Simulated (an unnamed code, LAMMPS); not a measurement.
# Glassy 74SiO2-7MgO-10SrO-10ZnO (mol %) (115 atoms): cost and accuracy of settings

Aim: see how far forces, energy, pressure and gap of glassy 74SiO2-7MgO-10SrO-10ZnO (mol %) (115 atoms) move when the settings change, and what each change costs. A setting counts as converged where the r.m.s. difference of forces stays under 1 % of the r.m.s. force.

Calculated with the unnamed code; Kohn-Sham DFT, PBE, PAW (set soft_2), plane waves.

## 1. Starting point

The cell holds 115 atoms: 31 Si, 3 Mg, 4 Sr, 4 Zn and 73 O. Cell: a = 11.789 Å, b = 11.789 Å, c = 11.789 Å, α = 90.0°, β = 90.0°, γ = 90.0°. 115 atoms (31 Si, 3 Mg, 4 Sr, 4 Zn, 73 O) placed at random at 2.69 g/cm³, melted at 4000 K for 10 ps at fixed volume with the Morse and Coulomb pair potential with partial charges (Pedone, Malavasi, Menziani, Cormack and Segre, J. Phys. Chem. B 110, 11780 (2006)). Quenched from 4000 K to 300 K at 50 K/ps and fixed volume, held 10 ps at zero pressure.

What the set-up can't give: The quench rate of 50 K/ps is many orders above laboratory rates, so the cell is likely richer in defects and strain than a real sample. The starting topology of bonds comes from the classical model, and needn't be the one that DFT or experiment would give. Only the Γ point is sampled in the main run, in a cell whose shortest periodic width is 12 Å.

## 2. How the cell was made

A classical potential supplies the starting structure, since it reaches far longer times than DFT.

This step: classical MD, Morse and Coulomb pair potential with partial charges (Pedone, Malavasi, Menziani, Cormack and Segre, J. Phys. Chem. B 110, 11780 (2006)) (LAMMPS 22 Jul 2025 - Update 4).

The input, in.lmp:

```
# melt-quench of Si31Mg3Sr4Zn4O73
units metal
atom_style charge
boundary p p p
region box block 0 11.8966 0 11.8966 0 11.8966
create_box 5 box
mass 1 28.0850   # Si
mass 2 24.3050   # Mg
mass 3 87.6200   # Sr
mass 4 65.3800   # Zn
mass 5 15.9990   # O
create_atoms 1 random 31 894738 NULL overlap 1.5 maxtry 2000
create_atoms 2 random 3 894745 NULL overlap 1.5 maxtry 2000
create_atoms 3 random 4 894752 NULL overlap 1.5 maxtry 2000
create_atoms 4 random 4 894759 NULL overlap 1.5 maxtry 2000
create_atoms 5 random 73 894766 NULL overlap 1.5 maxtry 2000
pair_style hybrid/overlay pedone 5.5 coul/long 8.0
pair_coeff * * coul/long
pair_coeff 1 5 pedone 0.340554 2.006700 2.100000 1   # Si-O
pair_coeff 2 5 pedone 0.038908 2.281000 2.586153 5   # Mg-O
pair_coeff 3 5 pedone 0.019623 1.886000 3.328330 3   # Sr-O
pair_coeff 4 5 pedone 0.001221 3.150679 2.851850 1   # Zn-O
pair_coeff 5 5 pedone 0.042395 1.379316 3.618701 22   # O-O
set type 1 charge 2.4
set type 2 charge 1.2
set type 3 charge 1.2
set type 4 charge 1.2
set type 5 charge -1.2
kspace_style pppm 1.0e-4
neigh_modify delay 0 every 1 check yes
thermo_style custom step time temp pe press density
thermo_modify norm yes
timestep 0.002
thermo 100
# [... 15 lines left out ...]
fix md all nvt temp 4000 300 0.2
run 37000 post no
unfix md
thermo 1666
fix md all npt temp 300 300 0.2 iso 0 0 2
run 5000 post no
unfix md
write_dump all custom glass.dump id type xs ys zs modify sort id
```

The run is started by

```bash
> lmp -in in.lmp -log none -nocite
```

Numbers of over 12 decimals in the logs are rounded to 6 here.

Output:

```text
LAMMPS (22 Jul 2025 - Update 4)
Created orthogonal box = (0 0 0) to (11.8966 11.8966 11.8966)
Created 31 atoms
Created 3 atoms
Created 4 atoms
Created 4 atoms
Created 73 atoms
PPPM initialization ...
  G vector (1/distance) = 0.37428002
  grid = 12 12 12
  estimated relative force accuracy = 8.6855589e-05
   Step          Time           Temp          PotEng         Press         Density
         0   0              0             -5.0326008      441893.91      2.6859888
       100   0.2            0             -15.631483     -422.02448      2.6859888
       103   0.206          0             -15.638186      154.05273      2.6859888
Minimization stats:
  Stopping criterion = energy tolerance
  Energy initial, next-to-last, final =
     -5.03260079522411  -15.6369505442967  -15.6381860321198
  Force two-norm initial, final = 298.24691 3.5736955
  Iterations, force evaluations = 103 134
   Step          Time           Temp          PotEng         Press         Density
         0   0              4000          -15.638186      37546.165      2.6859888
       500   1              2069.6892     -15.477262      7922.3952      2.6859888
      1000   2              2016.4616     -15.46641       13879.411      2.6859888
   Step          Time           Temp          PotEng         Press         Density
      1000   2              2016.4616     -15.46641       13879.411      2.6859888
      1666   3.332          4039.3678     -15.03151       21658.111      2.6859888
      2499   4.998          4251.0294     -15.140274      39882.797      2.6859888
      3332   6.664          4064.3824     -15.096587      53383.311      2.6859888
      4165   8.33           3722.2207     -15.152458      21469.677      2.6859888
      4998   9.996          4055.4343     -14.982239      52093.075      2.6859888
[... 2 lines left out ...]
   Step          Time           Temp          PotEng         Press         Density
[... 12 lines left out ...]
   Step          Time           Temp          PotEng         Press         Density
[... 1 line left out ...]
     43316   86.632         327.93377     -15.775723     -3997.0549      2.7680682
     44982   89.964         352.33058     -15.77845       3664.4493      2.7949897
     46648   93.296         299.39306     -15.781711      9525.9421      2.8088761
     48000   96             323.77287     -15.779747     -3168.4023      2.7600366
```

## 3. Plane-wave single point

This run is the reference for what follows, at a cutoff of 420 eV.

The input, input.yaml:

```yaml
crystal:
  lattice:
    - [11.78924, 0.0, 0.0]
    - [0.0, 11.78924, 0.0]
    - [0.0, 0.0, 11.78924]
  atoms:
    - { symbol: Si, position: [0.52798, 0.89271, 0.36446] }
    - { symbol: Si, position: [0.44498, 0.15482, 0.75078] }
    - { symbol: Si, position: [0.60992, 0.04245, 0.5756] }
    - { symbol: Si, position: [0.17619, 0.76761, 0.45982] }
    - { symbol: Si, position: [0.91736, 0.2013, 0.38444] }
    - { symbol: Si, position: [0.13078, 0.35816, 0.38734] }
    - { symbol: Si, position: [0.54774, 0.41322, 0.77224] }
    - { symbol: Si, position: [0.85278, 0.97533, 0.66598] }
    - { symbol: Si, position: [0.7992, 0.88316, 0.01291] }
    - { symbol: Si, position: [0.51179, 0.6273, 0.34516] }
    - { symbol: Si, position: [0.20942, 0.52423, 0.02692] }
    - { symbol: Si, position: [0.14357, 0.7362, 0.18859] }
    - { symbol: Si, position: [0.30394, 0.51071, 0.77945] }
    - { symbol: Si, position: [0.55756, 0.94084, 0.10594] }
    - { symbol: Si, position: [0.75685, 0.60819, 0.38097] }
    - { symbol: Si, position: [0.99787, 0.95439, 0.4384] }
    - { symbol: Si, position: [0.2136, 0.85296, 0.78224] }
    - { symbol: Si, position: [0.31606, 0.03712, 0.3615] }
    - { symbol: Si, position: [0.19199, 0.99538, 0.13298] }
    - { symbol: Si, position: [0.38028, 0.28176, 0.35228] }
    - { symbol: Si, position: [0.7422, 0.27063, 0.55739] }
    - { symbol: Si, position: [0.83086, 0.75343, 0.79974] }
    - { symbol: Si, position: [0.23675, 0.0791, 0.62498] }
    - { symbol: Si, position: [0.40031, 0.11532, 0.01046] }
    - { symbol: Si, position: [0.41388, 0.36382, 0.11021] }
    - { symbol: Si, position: [0.05155, 0.66733, 0.66993] }
    - { symbol: Si, position: [0.11955, 0.39696, 0.65282] }
    - { symbol: Si, position: [0.88249, 0.79529, 0.24534] }
    - { symbol: Si, position: [0.39283, 0.66409, 0.5697] }
    - { symbol: Si, position: [0.02417, 0.17506, 0.73398] }
    - { symbol: Si, position: [0.61068, 0.5081, 0.01182] }
    - { symbol: Mg, position: [0.00749, 0.5852, 0.39504] }
    - { symbol: Mg, position: [0.55172, 0.43905, 0.50709] }
    - { symbol: Mg, position: [0.41365, 0.68595, 0.08199] }
    - { symbol: Sr, position: [0.67619, 0.35248, 0.26328] }
    - { symbol: Sr, position: [0.89327, 0.17652, 0.09941] }
    - { symbol: Sr, position: [0.92363, 0.51663, 0.11939] }
    - { symbol: Sr, position: [0.53383, 0.80248, 0.85224] }
    - { symbol: Zn, position: [0.04114, 0.31576, 0.92482] }
    - { symbol: Zn, position: [0.63989, 0.65528, 0.63729] }
    - { symbol: Zn, position: [0.79035, 0.36504, 0.82806] }
    - { symbol: Zn, position: [0.02854, 0.02217, 0.9415] }
    - { symbol: O, position: [0.58039, 0.95635, 0.47108] }
    - { symbol: O, position: [0.30806, 0.4519, 0.08682] }
    - { symbol: O, position: [0.66107, 0.90792, 0.02286] }
    - { symbol: O, position: [0.11408, 0.47629, 0.33498] }
    - { symbol: O, position: [0.42433, 0.10983, 0.87631] }
    - { symbol: O, position: [0.02304, 0.31237, 0.71117] }
    - { symbol: O, position: [0.1899, 0.63807, 0.10641] }
    - { symbol: O, position: [0.57782, 0.48633, 0.66572] }
    - { symbol: O, position: [0.51199, 0.06847, 0.07149] }
    - { symbol: O, position: [0.98091, 0.07991, 0.39813] }
    - { symbol: O, position: [0.18129, 0.85605, 0.14558] }
    - { symbol: O, position: [0.11869, 0.13406, 0.64793] }
    - { symbol: O, position: [0.51277, 0.0618, 0.67273] }
    - { symbol: O, position: [0.07253, 0.05295, 0.09321] }
    - { symbol: O, position: [0.39415, 0.93111, 0.36118] }
    - { symbol: O, position: [0.51329, 0.27915, 0.75264] }
    - { symbol: O, position: [0.7456, 0.31149, 0.68598] }
    - { symbol: O, position: [0.269, 0.07264, 0.48986] }
    - { symbol: O, position: [0.88526, 0.34407, 0.9591] }
    - { symbol: O, position: [0.83337, 0.85916, 0.14238] }
    - { symbol: O, position: [0.8371, 0.7673, 0.93572] }
    - { symbol: O, position: [0.58241, 0.93481, 0.24094] }
    - { symbol: O, position: [0.2288, 0.95484, 0.68502] }
    - { symbol: O, position: [0.29032, 0.04263, 0.05494] }
    - { symbol: O, position: [0.53073, 0.61033, 0.98835] }
    - { symbol: O, position: [0.71994, 0.51902, 0.08967] }
    - { symbol: O, position: [0.44758, 0.62354, 0.23415] }
    - { symbol: O, position: [0.17987, 0.71823, 0.32522] }
    - { symbol: O, position: [0.93814, 0.68838, 0.7392] }
    - { symbol: O, position: [0.70192, 0.37061, 0.47299] }
    - { symbol: O, position: [0.22254, 0.03181, 0.26715] }
    - { symbol: O, position: [0.62823, 0.55956, 0.34102] }
    - { symbol: O, position: [0.15139, 0.74264, 0.72542] }
    - { symbol: O, position: [0.4626, 0.84755, 0.08434] }
    - { symbol: O, position: [0.02044, 0.28153, 0.35749] }
    - { symbol: O, position: [0.2187, 0.40865, 0.74387] }
    [... 31 atom lines left out ...]
    - { symbol: O, position: [0.53709, 0.39977, 0.06595] }
    - { symbol: O, position: [0.83208, 0.21214, 0.28665] }
    - { symbol: O, position: [0.9265, 0.93572, 0.55604] }
    - { symbol: O, position: [0.44308, 0.58921, 0.46565] }
    - { symbol: O, position: [0.05551, 0.1672, 0.86222] }
    - { symbol: O, position: [0.74507, 0.64901, 0.50835] }
kpoints:
  mp_grid: { grid: [1, 1, 1] }
hamiltonian:
  xc: pbe
scf:
  occupations: { method: fixed }
output:
  forces: true
  stress: true
  populations: true
  dos:
    method: { smearing: { sigma: 0.08 } }
    de: 0.1
    projected: { site_lists: { Mg: [Mg], O: [O], Si: [Si], Sr: [Sr], Zn: [Zn] } }
  eigenvalues: true
  write_density: true
  write_potential: true
  volumetric_format: npy
```

The run is started by

```bash
> dft run input.yaml --threads 8 --pin off --max-ram 15872MiB --backend cpu --events-out ev --progress --plain --runs-dir out
```

Output:

```text
Engine: dft, aarch64-unknown-linux-gnu
Pseudopotentials: kind: paw
Pseudopotential: Si, paw, valence charge 4, recommended cutoff 420 eV (normal), Si.paw
Pseudopotential: Mg, paw, valence charge 10, recommended cutoff 420 eV (normal), Mg.paw
Pseudopotential: Sr, paw, valence charge 10, recommended cutoff 420 eV (normal), Sr.paw
Pseudopotential: Zn, paw, valence charge 12, recommended cutoff 420 eV (normal), Zn.paw
Pseudopotential: O, paw, valence charge 6, recommended cutoff 420 eV (normal), O.paw
[... 5 lines on functional and potentials left out ...]
Crystal: 115 atoms, lattice volume = 1638.541 Å³
Basis set: ecut = 420 eV, 31967 PW (Γ), exchange–correlation on 160×160×160 points (8 copies of the dense FFT grid, shifted against one another)
Bands: 455, of which v1, the nominal top of the filled ones, is band 340 counted from 1 (339 counted from 0)
Symmetry: 1 space group operations
Space group: P1 (ITA 1), of the structure as read, at distance tolerance 1.2e-4 Å
k-points: 1
[... 11 lines on functional and potentials left out ...]
Initial density: superposition of atomic densities (neutral atoms: chi_scale 0, normalization atom), corrected by the library's trained network
Initial wavefunctions: pseudopotential atomic-orbital guess
Functional: x = pbe(κ = 0.804, μ = 0.219515), c = pbe(β = 0.066725)
SCF iter   1: F=—  HF=-94469.240758 eV  |F-HF|=—  |Δ(HF+E_count)|=         —  Δρ=2.29e-3  dr2=1.44e-1  ethr=1.77e-3  ⟨swp⟩=5.0  Hψ=1772  notcnv=0  defer=110
preconditioner: auto → Resta (q_TF=auto, 2.356 Å⁻¹)  ε∞=3.3  [insulator: Δε(μ)=1.901 eV  Ē_g=15.510 eV  n_scr=364 (ndim 8)  ℏωp=23.4 eV  f_vac=0.171  ε∞_Penn≈3.3]
SCF iter   2: F=—  HF=-94469.232143 eV  |F-HF|=—  |Δ(HF+E_count)|=   8.62e-3  Δρ=1.23e-3  dr2=3.71e-2  ethr=2.12e-5  ⟨swp⟩=3.0  Hψ=864  notcnv=0  defer=113
SCF iter   3: F=—  HF=-94469.230963 eV  |F-HF|=—  |Δ(HF+E_count)|=   1.18e-3  Δρ=6.72e-4  dr2=1.25e-2  ethr=5.46e-6  ⟨swp⟩=2.0  Hψ=609  notcnv=0  defer=113
SCF iter   4: F=—  HF=-94469.229250 eV  |F-HF|=—  |Δ(HF+E_count)|=   1.71e-3  Δρ=2.65e-4  dr2=1.42e-3  ethr=1.83e-6  ⟨swp⟩=2.0  Hψ=609  notcnv=0  defer=113
SCF iter   5: F=—  HF=-94469.229203 eV  |F-HF|=—  |Δ(HF+E_count)|=   4.72e-5  Δρ=1.57e-4  dr2=4.14e-4  ethr=2.09e-7  ⟨swp⟩=2.0  Hψ=611  notcnv=0  defer=113
SCF iter   6: F=—  HF=-94469.229238 eV  |F-HF|=—  |Δ(HF+E_count)|=   3.53e-5  Δρ=5.22e-5  dr2=4.24e-5  ethr=6.08e-8  ⟨swp⟩=2.0  Hψ=607  notcnv=0  defer=112
SCF iter   7: F=—  HF=-94469.228951 eV  |F-HF|=—  |Δ(HF+E_count)|=   2.87e-4  Δρ=2.19e-5  dr2=6.87e-6  ethr=6.24e-9  ⟨swp⟩=3.0  Hψ=790  notcnv=0  defer=111
SCF iter   8: F=—  HF=-94469.228955 eV  |F-HF|=—  |Δ(HF+E_count)|=   3.64e-6  Δρ=8.80e-6  dr2=1.23e-6  ethr=1.01e-9  ⟨swp⟩=2.0  Hψ=679  notcnv=0  defer=111
SCF iter   9: F=—  HF=-94469.228955 eV  |F-HF|=—  |Δ(HF+E_count)|=   8.34e-7  Δρ=3.71e-6  dr2=1.94e-7  ethr=1.82e-10  ⟨swp⟩=2.0  Hψ=626  notcnv=0  defer=111
SCF iter  10: F=-94469.228956 eV  HF=-94469.228956 eV  |F-HF|=6.30e-9  |Δ(HF+E_count)|=   6.86e-8  Δρ=1.63e-6  dr2=4.00e-8  ethr=1.47e-11  ⟨swp⟩=24.0  Hψ=4654  notcnv=0
SCF 1 converged in 10 iterations: F = -94469.228956 eV  dr2 = 4.00e-8
  greatest PAW one-centre occupation: 1.000 electrons in one spin orbital (limit 2), on the Mg atom at site 31 (counted from 0), in its partial waves of l = 1
SCF converged after 10 iterations
Free energy (F): -94469.228956 eV
Harris-Foulkes:  -94469.228956 eV  (|F-HF|=6.30e-9)
Internal energy: -94469.228956 eV  (E = F + TS)
E sigma→0 (E₀):  -94469.228956 eV
Fermi energy:    4.697141 eV
--- Per-component energies (eV) ---
  E_band       = -3987.957315
  E_kinetic    = 16160.530694
  E_local      = -57014.851424  (includes V_loc(G=0)·N_el)
  E_nonlocal   = 7834.513654
  E_hartree    = 21513.771985
  E_xc         = -8480.122018
  E_vxc        = -9362.785545  (∫ρ·V_xc dr)
  E_paw        = -46495.318776  (= ΣΔE_a)
  E_vpaw       = -4633.088813  (= ΣTr[D̂ρ^β])
  E_aug_tail   = 0.185724  (compensation charges beyond the density's cutoff)
  E_ewald      = -27987.938794
  E_smearing   = -0.000000  (= −TS)
  E_closure    = 0.000000  (closes the sum)
  Σ components = -94469.228956   (vs F -94469.228956, Δ=0.00e0)
--- Forces (eV/Å), atoms counted from 1 ---
  atom   1  Si    -0.91781458     0.80422077    -2.28745526
  atom   2  Si     1.05557867     1.71926919    -1.42476823
  atom   3  Si     0.67138372     2.09351705    -0.09600118
  atom   4  Si    -1.58908589     0.35262595    -1.59359725
  atom   5  Si     0.88071016    -0.45728971     3.62300051
  atom   6  Si    -0.13135725    -1.08299657     0.90953050
  atom   7  Si    -2.57144095    -0.62306340     0.68095968
  atom   8  Si     1.73472143     1.38432091    -1.01712061
  atom   9  Si     0.63726297    -0.17262444    -1.20260036
  atom  10  Si    -1.72195324     2.33494280     1.02378562
  atom  11  Si     0.32550536    -0.87190824    -2.05256234
  atom  12  Si    -1.36531078     0.08419874     2.69230075
  atom  13  Si     0.65142514    -0.60551102     1.00855682
  atom  14  Si    -2.45036751    -0.89199992     1.32595162
[...]
atom 114  O      0.68254651     0.26297962     3.17583246
  atom 115  O     -0.51167397     0.16303468     0.83747273
  max |Σ_I F_I| component: 7.48e-5 eV/Å
--- Stress (GPa, compression-positive) ---
        5.687199      -0.163721       2.069735
       -0.163721       4.032509      -1.321980
        2.069736      -1.321981       2.846808
  P = ⅓ Tr σ = 4.1888 GPa (41.888 kbar)
--- Band table (eV) ---
  k-point 0: bands = ["-70.7394", "-70.4717", "-69.5861", "-37.5883", [... 439 levels ...], "13.2650", "13.2958", "13.3121", "13.3453", "13.4001", "13.4164", "13.4487", "13.4573", "13.4849", "13.5662", "13.6087", "13.6443"]
--- Löwdin populations: 115 sites ---
  site symbol       q [e]
     0     Si      2.1893
     1     Si      2.1980
     2     Si      2.2077
[...]
114      O      6.9742
  spilling = 0.012664 (of n_electrons = 680.000000)
```

Run time: 21 s. Hardware: 8 threads of Arm Neoverse V2, shared host; peak memory 2.4 GiB; 2.6 min of CPU time.

In the SCF lines HF is the Harris–Foulkes energy and dr2 the Hartree energy of the density residual, in eV; the loop may stop once dr2 is under the threshold and the program's other checks hold. Hψ counts applications of the Hamiltonian.

The run gave:

* free energy: -94469.2290 eV
* free energy per atom: -821.4716 eV/atom
* SCF cycles: 10
* pressure: 4.189 GPa
* r.m.s. force component: 1.354 eV/Å
* longest force: 6.247 eV/Å
* Fermi energy: 4.697 eV
* gap (highest filled to lowest empty level): 1.572 eV
* spilling of the projection: 0.01266

The r.m.s. force component of 1.4 eV/Å and the pressure of 4.2 GPa set the scale for the differences below.

## 4. Functional r2SCAN (500 eV)

The meta-GGA r2SCAN uses the kinetic energy density as well as the density and its gradient. Besides, the cutoff goes from 420 to 500 eV.

This step: Kohn-Sham DFT, r2SCAN, PAW (set soft_2), plane waves (unnamed code).

input.yaml, as its differences from that of step 3:

```diff
@@ -10,3 +10,3 @@
 hamiltonian:
-  xc: pbe
+  xc: r2scan
 scf:
@@ -22,4 +22 @@
   eigenvalues: true
-  write_density: true
-  write_potential: true
-  volumetric_format: npy
```

Output:

```text
[...]
Crystal: 115 atoms, lattice volume = 1638.541 Å³
Basis set: ecut = 500 eV, 41851 PW (Γ), exchange–correlation on 360×360×360 points (64 copies of the dense FFT grid, shifted against one another)
Bands: 455, of which v1, the nominal top of the filled ones, is band 340 counted from 1 (339 counted from 0)
Symmetry: 1 space group operations
[...]
k-points: 1
[...]
SCF iter   1: F=—  HF=-94746.491310 eV  |F-HF|=—  |Δ(HF+E_count)|=         —  Δρ=8.85e-3  dr2=1.17e0  dr2_τ=9.01e0  ethr=1.77e-3  ⟨swp⟩=5.0  Hψ=1784  notcnv=0  defer=110
[...]
SCF iter  10: F=—  HF=-94749.449930 eV  |F-HF|=—  |Δ(HF+E_count)|=   3.03e-7  Δρ=2.80e-6  dr2=1.17e-7  dr2_τ=1.22e-8  ethr=9.18e-11  ⟨swp⟩=2.0  Hψ=674  notcnv=0  defer=109
SCF iter  11: F=-94749.449930 eV  HF=-94749.449930 eV  |F-HF|=1.28e-8  |Δ(HF+E_count)|=   4.81e-8  Δρ=1.02e-6  dr2=1.84e-8  dr2_τ=1.20e-9  ethr=1.47e-11  ⟨swp⟩=21.0  Hψ=3131  notcnv=0
SCF 1 converged in 11 iterations: F = -94749.449930 eV  dr2 = 1.84e-8
[...]
SCF converged after 11 iterations
Free energy (F): -94749.449930 eV
[...]
Internal energy: -94749.449930 eV  (E = F + TS)
E sigma→0 (E₀):  -94749.449930 eV
Fermi energy:    4.342537 eV
[...]
Σ components = -94749.449930   (vs F -94749.449930, Δ=0.00e0)
--- Forces (eV/Å), atoms counted from 1 ---
  atom   1  Si    -0.95675253     0.80904866    -2.34530722
  atom   2  Si     0.97327193     1.68430349    -1.48992209
  atom   3  Si     0.77408309     2.21685431    -0.02606834
  atom   4  Si    -1.65532628     0.39834886    -1.60599495
[...]
atom 115  O     -0.65778773     0.01363274     0.53420658
  max |Σ_I F_I| component: 1.22e-4 eV/Å
--- Stress (GPa, compression-positive) ---
        1.221693      -0.183968       2.108280
       -0.183970      -0.294752      -1.418291
        2.108281      -1.418291      -1.739739
  P = ⅓ Tr σ = -0.2709 GPa (-2.709 kbar)
--- Band table (eV) ---
[...]
--- Löwdin populations: 115 sites ---
  site symbol       q [e]
     0     Si      2.1223
     1     Si      2.1306
     2     Si      2.1401
[...]
114      O      7.0085
  spilling = 0.012522 (of n_electrons = 680.000000)
```

The job ended after 45 s (8 threads; peak memory 5 GiB).

Forces differ from the reference by 132 meV/Å r.m.s., 9.8 % of their size; the pressure by -4.5 GPa and the gap by +0.46 eV. It took 45 s and 11 cycles; the reference's time can't be set against it, since the two runs asked for unlike analyses.

(Continued in part 2 of 5.)

[Logs are printed without paths, hosts, clocks, repeated set-up lines and the standing remarks that a program may print on its own settings, such as how far it seeks lower states.]

[Hosts, paths, dates, database ids (printed as entryN), source tags and the programs' standing remarks are cut or masked in the printed files.]
